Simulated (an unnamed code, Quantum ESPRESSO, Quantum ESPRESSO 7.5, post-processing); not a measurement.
# Mg(0001), 4 layers against a metal electrode

Wanted: the capacitance of Mg(0001), 4 layers by the effective screening medium.

Main program and level: Quantum ESPRESSO 7.5; plane-wave DFT, PBE, GBRV ultrasoft pseudopotentials (geometry by the unnamed code with PAW datasets; geometry under PBE).

**Measured values to reproduce.**

For Mg (polycrystalline sample, no single face), “Anisotropic work function of elemental crystals” (2019, arxiv:1902.07811) quotes earlier work: work function, loosely compared (polycrystalline sample, no single face) 3.66 eV.

This is a report of a sequence of runs, with most program output left out.

### Step 1. The starting structure

The cell holds 4 atoms: 4 Mg. Its edges and angles: a = 3.210 Å, b = 3.210 Å, c = 22.820 Å, α = 90.0°, β = 90.0°, γ = 60.0°. It derives from Mg. Vacuum lies along c.

### Step 2. Relaxation with the unnamed code

The geometry comes first, from a plane-wave PAW code, so that the later runs on this slab share one structure.

The input, input.yaml:

```yaml
crystal:
  lattice:
    - [3.21, 0.0, 0.0]
    - [1.605, 2.7799415461, 0.0]
    - [0.0, 0.0, 22.81956]
  atoms:
    - { symbol: Mg, position: [0.6666666667, 0.6666666667, 0.3286654081] }
    - { symbol: Mg, position: [0.0, 0.0, 0.4428884694] }
    - { symbol: Mg, position: [0.6666666667, 0.6666666667, 0.5571115306] }
    - { symbol: Mg, position: [0.0, 0.0, 0.6713345919] }
kpoints:
  mp_grid: { grid: [12, 12, 1] }
hamiltonian:
  xc: pbe
scf:
  occupations: { method: fermi_dirac, width: 0.1 }
  convergence: { dr2_threshold: 1.0e-08 }
efield:
  axis: 3
  dipole_correction: true
  ramp_position: 0.97
  ramp_width: 0.04
relax:
  f_tol: 0.01
  constraints: [{ sites: [0, 1] }]
output:
  write_potential: true
  write_density: true
  volumetric_format: npy
```

Command:

```sh
$ dft run input.yaml --threads 4 --pin off --max-ram 8192MiB --backend cpu --events-out ev --progress --plain --runs-dir out
```

Wall time 4 s (4 threads of Arm Neoverse V2, shared host); peak memory 0.45 GiB; 15 s of CPU time.

Step by step:

| step | energy less that of the first step (eV) | largest force component (eV/Å) |
| --- | --- | --- |
| 1 | 0.0000 | 0.0442 |
| 2 | -0.0007 | 0.0154 |
| 3 | -0.0008 | 0.0007 |

Forces are held to the 6 operations that the run works with; a distortion that breaks them can't arise in this run.

The atoms that moved most (Å):

| atom | dx | dy | dz | length |
| --- | --- | --- | --- | --- |
| Mg4 | 0.000 | 0.000 | 0.045 | 0.045 |
| Mg3 | 0.000 | 0.000 | 0.009 | 0.009 |

 Held were the atoms numbered 1 and 2; the forces quoted are those on the free ones.

Read from the output:

| Item | Value |
| --- | --- |
| free energy | -7694.6148 eV |
| energy at zero smearing | -7694.5792 eV |
| smearing term TS | 0.07108 eV |
| Fermi energy | 0.5331 eV |
| symmetry operations | 6 |
| work function of the upper face | 3.785 eV |
| work function of the lower face | 3.792 eV |
| dipole along the normal | 3.37e-4 e·Å |

### Step 3. Self-consistent run: charge -0.0268 e

ESM with bc3 puts vacuum below and a metal electrode at the cell's upper end, z = c/2, which holds the counter charge and sets the zero of potential. tot_charge counts missing electrons, so a negative value adds electrons. The energies and forces that the log prints for charged cells are not used here.

Level of this step: plane-wave DFT, PBE, GBRV ultrasoft pseudopotentials (Quantum ESPRESSO 7.5).

The input, q0.in:

```
&control
  prefix = 'q0'
  outdir = './out'
  pseudo_dir = './pseudo'
  calculation = 'scf'
  tprnfor = .true.
/
&system
  ibrav = 0
  nat = 4
  ntyp = 1
  ecutwfc = 40
  ecutrho = 200
  occupations = 'smearing'
  smearing = 'mv'
  degauss = 0.02
  assume_isolated = 'esm'
  esm_bc = 'bc3'
  tot_charge = -0.0268
/
&electrons
  conv_thr = 1e-08
  mixing_beta = 0.4
  electron_maxstep = 120
  mixing_mode = 'local-TF'
/
ATOMIC_SPECIES
  Mg  24.3050  mg_pbe_v1.4.uspp.F.UPF
CELL_PARAMETERS angstrom
  3.20999999997226 0.00000000000000 0.00000000000000
  1.60499999998613 2.77994154612402 0.00000000000000
  0.00000000000000 0.00000000000000 22.81956000000000
ATOMIC_POSITIONS crystal
  Mg  0.666666666667 0.666666666667 -0.106588783306
  Mg  0.000000000000 0.000000000000 0.007634277994
  Mg  0.666666666667 0.666666666667 0.122238698035
  Mg  0.000000000000 0.000000000000 0.238054946545
K_POINTS automatic
  12 12 1 0 0 0
```

Command:

```sh
$ OMP_NUM_THREADS=1 mpirun -n 4 pw.x -nk 4 -in q0.in > q0.out
```

Numbers from this step:

- Fermi energy: -1.648 eV
- vacuum line at the lower end of the cell, over the Fermi level: 3.789 eV
- slope of the potential above: -0.5411 eV/Å
- vacuum line at the upper end of the cell, over the Fermi level: 1.649 eV

The potential energy, planar mean oscillates, so the rows of the table below give means over windows of 2.63 Å about each position, cut where the curve ends. Its maxima inside the range that stand out by 2 % of the span (Å: eV): -1.1: 0.980, 1.5: 1.04, 4.1: 1.10, 7.9: 3.31. Its minima: -2.4: -10.9, 0.2: -10.7, 2.7: -10.8, 5.5: -10.9.

Electrostatic potential energy of an electron; zero at the Fermi level. Table of potential energy, planar mean by z; means over each step:

| z (Å) | potential energy, planar mean (eV) |
| --- | --- |
| -10.10 | 3.79 |
| -7.47 | 3.79 |
| -4.84 | 3.24 |
| -2.21 | -3.76 |
| 0.42 | -3.68 |
| 3.05 | -3.66 |
| 5.68 | -3.56 |
| 8.31 | 3.05 |
| 10.94 | 2.16 |

The run needed 21 iterations to bring the estimated error under 1e-08 Ry.

Inside the slab this potential holds the local part of the pseudopotentials, which can be repulsive at the nuclei; only its value in the vacuum has a meaning of its own.

Gauss's law asks for a slope of 180.95 q/A = -0.543 eV/Å in the gap; the run gives -0.541.

### Step 4. SCF with pw.x: charge -0.0134 e

The charge is stepped; where the run before has converged, its density is the start.

q1.in, as its differences from the input of step 3:

```diff
@@ -1,3 +1,3 @@
 &control
-  prefix = 'q0'
+  prefix = 'q1'
   outdir = './out'
@@ -18,3 +18,3 @@
   esm_bc = 'bc3'
-  tot_charge = -0.0268
+  tot_charge = -0.0134
 /
@@ -25,2 +25,3 @@
   mixing_mode = 'local-TF'
+  startingpot = 'file'
 /
```

Command:

```sh
$ cp -r out/q0.save out/q1.save
$ OMP_NUM_THREADS=1 mpirun -n 4 pw.x -nk 4 -in q1.in > q1.out
```

Numbers from this step:

- Fermi energy: -2.696 eV
- vacuum line at the lower end of the cell, over the Fermi level: 3.784 eV
- slope of the potential above: -0.2705 eV/Å
- vacuum line at the upper end of the cell, over the Fermi level: 2.696 eV

The electrode's potential over the Fermi level goes from 1.649 to 2.696 eV, the far face's from 3.789 to 3.784 eV.

### Step 5. Ground state

q2.in, as its differences from the input of step 4:

```diff
@@ -1,3 +1,3 @@
 &control
-  prefix = 'q1'
+  prefix = 'q2'
   outdir = './out'
@@ -18,3 +18,3 @@
   esm_bc = 'bc3'
-  tot_charge = -0.0134
+  tot_charge = 0.0
 /
```

Command:

```sh
$ cp -r out/q1.save out/q2.save
$ OMP_NUM_THREADS=1 mpirun -n 4 pw.x -nk 4 -in q2.in > q2.out
```

This step gave:

```
Fermi energy                                                   : -3.778 eV
vacuum line at the lower end of the cell, over the Fermi level : 3.781 eV
slope of the potential above                                   : 4.59e-4 eV/Å
vacuum line at the upper end of the cell, over the Fermi level : 3.778 eV
```

The run needed 19 iterations to bring the estimated error under 1e-08 Ry.

The electrode's potential over the Fermi level goes from 2.696 to 3.778 eV, the far face's from 3.784 to 3.781 eV.

### Step 6. SCF with pw.x: charge 0.0134 e

q3.in, as its differences from the input of step 5:

```diff
@@ -1,3 +1,3 @@
 &control
-  prefix = 'q2'
+  prefix = 'q3'
   outdir = './out'
@@ -18,3 +18,3 @@
   esm_bc = 'bc3'
-  tot_charge = 0.0
+  tot_charge = 0.0134
 /
```

Command:

```sh
$ cp -r out/q2.save out/q3.save
$ OMP_NUM_THREADS=1 mpirun -n 4 pw.x -nk 4 -in q3.in > q3.out
```

Read from the output:

```
Fermi energy                                                   : -4.888 eV
vacuum line at the lower end of the cell, over the Fermi level : 3.782 eV
slope of the potential above                                   : 0.2716 eV/Å
vacuum line at the upper end of the cell, over the Fermi level : 4.888 eV
```

The electrode's potential over the Fermi level goes from 3.778 to 4.888 eV, the far face's from 3.781 to 3.782 eV.

### Step 7. SCF with pw.x: charge 0.0268 e

q4.in, as its differences from the input of step 6:

```diff
@@ -1,3 +1,3 @@
 &control
-  prefix = 'q3'
+  prefix = 'q4'
   outdir = './out'
@@ -18,3 +18,3 @@
   esm_bc = 'bc3'
-  tot_charge = 0.0134
+  tot_charge = 0.0268
 /
```

Command:

```sh
$ cp -r out/q3.save out/q4.save
$ OMP_NUM_THREADS=1 mpirun -n 4 pw.x -nk 4 -in q4.in > q4.out
```

Read from the output:

- Fermi energy: -6.021 eV
- vacuum line at the lower end of the cell, over the Fermi level: 3.780 eV
- slope of the potential above: 0.5429 eV/Å
- vacuum line at the upper end of the cell, over the Fermi level: 6.021 eV

The electrode's potential over the Fermi level goes from 4.888 to 6.021 eV, the far face's from 3.782 to 3.780 eV.

### Step 8. Self-consistent run: charge 0.0535 e

q5.in, as its differences from the input of step 7:

```diff
@@ -1,3 +1,3 @@
 &control
-  prefix = 'q4'
+  prefix = 'q5'
   outdir = './out'
@@ -18,3 +18,3 @@
   esm_bc = 'bc3'
-  tot_charge = 0.0268
+  tot_charge = 0.0535
 /
```

Command:

```sh
$ cp -r out/q4.save out/q5.save
$ OMP_NUM_THREADS=1 mpirun -n 4 pw.x -nk 4 -in q5.in > q5.out
```

Read from the output:

| Quantity | Value |
| --- | --- |
| Fermi energy | -8.334 eV |
| vacuum line at the lower end of the cell, over the Fermi level | 3.779 eV |
| slope of the potential above | 1.083 eV/Å |
| vacuum line at the upper end of the cell, over the Fermi level | 8.332 eV |

The electrode's potential over the Fermi level goes from 6.021 to 8.332 eV, the far face's from 3.780 to 3.779 eV.

Gauss's law asks for a slope of 180.95 q/A = 1.085 eV/Å in the gap; the run gives 1.083.

Each curve counts from the Fermi level of its own run.

The potential energy (potential at -0.0268 e) oscillates, so the rows of the table below give means over windows of 2.63 Å about each position, cut where the curve ends. Its maxima inside the range that stand out by 2 % of the span (Å: eV): -1.1: 0.980, 1.5: 1.04, 4.1: 1.10, 7.9: 3.31. Its minima: -2.4: -10.9, 0.2: -10.7, 2.7: -10.8, 5.5: -10.9.

The runs together. Table of potential energy by z; means over each step:

| z (Å) | potential at -0.0268 e (eV) | potential at -0.0134 e (eV) | potential at 0 e (eV) | potential at 0.0134 e (eV) | potential at 0.0268 e (eV) | potential at 0.0535 e (eV) |
| --- | --- | --- | --- | --- | --- | --- |
| -10.10 | 3.79 | 3.78 | 3.78 | 3.78 | 3.78 | 3.78 |
| -7.47 | 3.79 | 3.78 | 3.78 | 3.78 | 3.78 | 3.78 |
| -4.84 | 3.24 | 3.24 | 3.24 | 3.24 | 3.24 | 3.23 |
| -2.21 | -3.76 | -3.76 | -3.76 | -3.76 | -3.76 | -3.76 |
| 0.42 | -3.68 | -3.68 | -3.68 | -3.68 | -3.68 | -3.68 |
| 3.05 | -3.66 | -3.66 | -3.67 | -3.67 | -3.67 | -3.67 |
| 5.68 | -3.56 | -3.56 | -3.56 | -3.57 | -3.57 | -3.56 |
| 8.31 | 3.05 | 3.31 | 3.58 | 3.88 | 4.19 | 4.87 |
| 10.94 | 2.16 | 2.95 | 3.78 | 4.63 | 5.51 | 7.31 |

### Step 9. Potential against charge, and the capacitance

This step gave:

| Item | Value |
| --- | --- |
| mean capacitance (straight-line fit) | 2.154 μF/cm² |
| effective gap ε₀/C | 4.110 Å |

Table of electrode's potential less the Fermi level by charge of the slab:

| charge of the slab (1e13 e/cm²) | electrode's potential less the Fermi level (eV) |
| --- | --- |
| -3.00 | 1.65 |
| -1.50 | 2.70 |
| 0.00 | 3.78 |
| 1.50 | 4.89 |
| 3.00 | 6.02 |
| 6.00 | 8.33 |

Differential capacitance against charge of the slab:

| charge of the slab (1e13 e/cm²) | differential capacitance (μF/cm²) |
| --- | --- |
| -2.25 | 2.30 |
| -0.75 | 2.22 |
| 0.75 | 2.17 |
| 2.25 | 2.12 |
| 4.50 | 2.07 |

### Step 10. Self-consistent run: constant Fermi level -5.0 eV

GC-SCF turns the question round: the Fermi level is set (gcscf_mu, against the electrode) and the charge is found.

mu0.in, as its differences from the input of step 8:

```diff
@@ -1,3 +1,3 @@
 &control
-  prefix = 'q5'
+  prefix = 'mu0'
   outdir = './out'
@@ -18,10 +18,14 @@
   esm_bc = 'bc3'
-  tot_charge = 0.0535
+  lgcscf = .true.
+  gcscf_mu = -5.0
+  gcscf_conv_thr = 0.001
 /
 &electrons
-  conv_thr = 1e-08
-  mixing_beta = 0.4
-  electron_maxstep = 120
-  mixing_mode = 'local-TF'
-  startingpot = 'file'
+  conv_thr = 1e-09
+  mixing_beta = 0.2
+  electron_maxstep = 160
+  mixing_mode = 'TF'
+  diagonalization = 'rmm-davidson'
+  diago_rmm_conv = .false.
+  diago_full_acc = .true.
 /
```

Command:

```sh
$ OMP_NUM_THREADS=1 mpirun -n 4 pw.x -nk 4 -in mu0.in > mu0.out
```

Read from the output:

| Item | Value |
| --- | --- |
| Fermi energy | -5.000 eV |
| charge found by GC-SCF | 0.01476 e |
| vacuum line at the lower end of the cell, over the Fermi level | 3.778 eV |
| slope of the potential above | 0.2991 eV/Å |
| vacuum line at the upper end of the cell, over the Fermi level | 5.000 eV |

The potential energy, planar mean oscillates, so the rows of the table below give means over windows of 1 Å about each position, cut where the curve ends. Its maxima inside the range that stand out by 2 % of the span (Å: eV): -1.1: 0.971, 1.5: 1.03, 4.1: 1.08. Its minima: -2.4: -10.9, 0.2: -10.7, 2.7: -10.8, 5.5: -10.9.

Electrostatic potential energy of an electron; zero at the Fermi level. The potential energy, planar mean by z; means over each step:

z (Å), potential energy, planar mean (eV) and a bar from the least value:
```
      -11        3.8 ###########################
      -10        3.8 ###########################
       -9        3.8 ###########################
       -8        3.8 ###########################
       -7        3.8 ###########################
       -6        3.8 ###########################
       -5        3.6 ###########################
       -4        2.5 ########################
       -3       -4.4 ########
       -2       -5.9 #####
       -1        0.1 ###################
        0       -7.9 
        1       -1.7 ###############
        2       -2.0 ##############
        3       -7.7 
        4        0.3 ###################
        5       -5.9 #####
        6       -4.5 ########
        7        2.5 ########################
        8        3.9 ############################
        9        4.3 #############################
       10        4.6 #############################
       11        4.8 ##############################
```

Gauss's law asks for a slope of 180.95 q/A = 0.299 eV/Å in the gap; the run gives 0.299.

### Step 11. Self-consistent run: constant Fermi level -3.0 eV

mu1.in, as its differences from the input of step 10:

```diff
@@ -1,3 +1,3 @@
 &control
-  prefix = 'mu0'
+  prefix = 'mu1'
   outdir = './out'
@@ -19,3 +19,3 @@
   lgcscf = .true.
-  gcscf_mu = -5.0
+  gcscf_mu = -3.0
   gcscf_conv_thr = 0.001
```

Command:

```sh
$ OMP_NUM_THREADS=1 mpirun -n 4 pw.x -nk 4 -in mu1.in > mu1.out
```

Read from the output:

* Fermi energy: -3 eV
* charge found by GC-SCF: -0.009577 e
* vacuum line at the lower end of the cell, over the Fermi level: 3.777 eV
* slope of the potential above: -0.1932 eV/Å
* vacuum line at the upper end of the cell, over the Fermi level: 3.001 eV

Gauss's law asks for a slope of 180.95 q/A = -0.194 eV/Å in the gap; the run gives -0.193.

(Part 1 of 2 ends here.)

[Logs are printed without paths, hosts, clocks, repeated set-up lines and the standing remarks that a program may print on its own settings, such as how far it seeks lower states.]

[Hosts, paths, dates, database ids (printed as entryN), source tags and the programs' standing remarks are cut or masked in the printed files.]

[Maps of the electrostatic potential energy from the unnamed code leave out the sawtooth potential of an applied field or a dipole correction, so their vacuum need not be flat; planar profiles and work functions include it.]
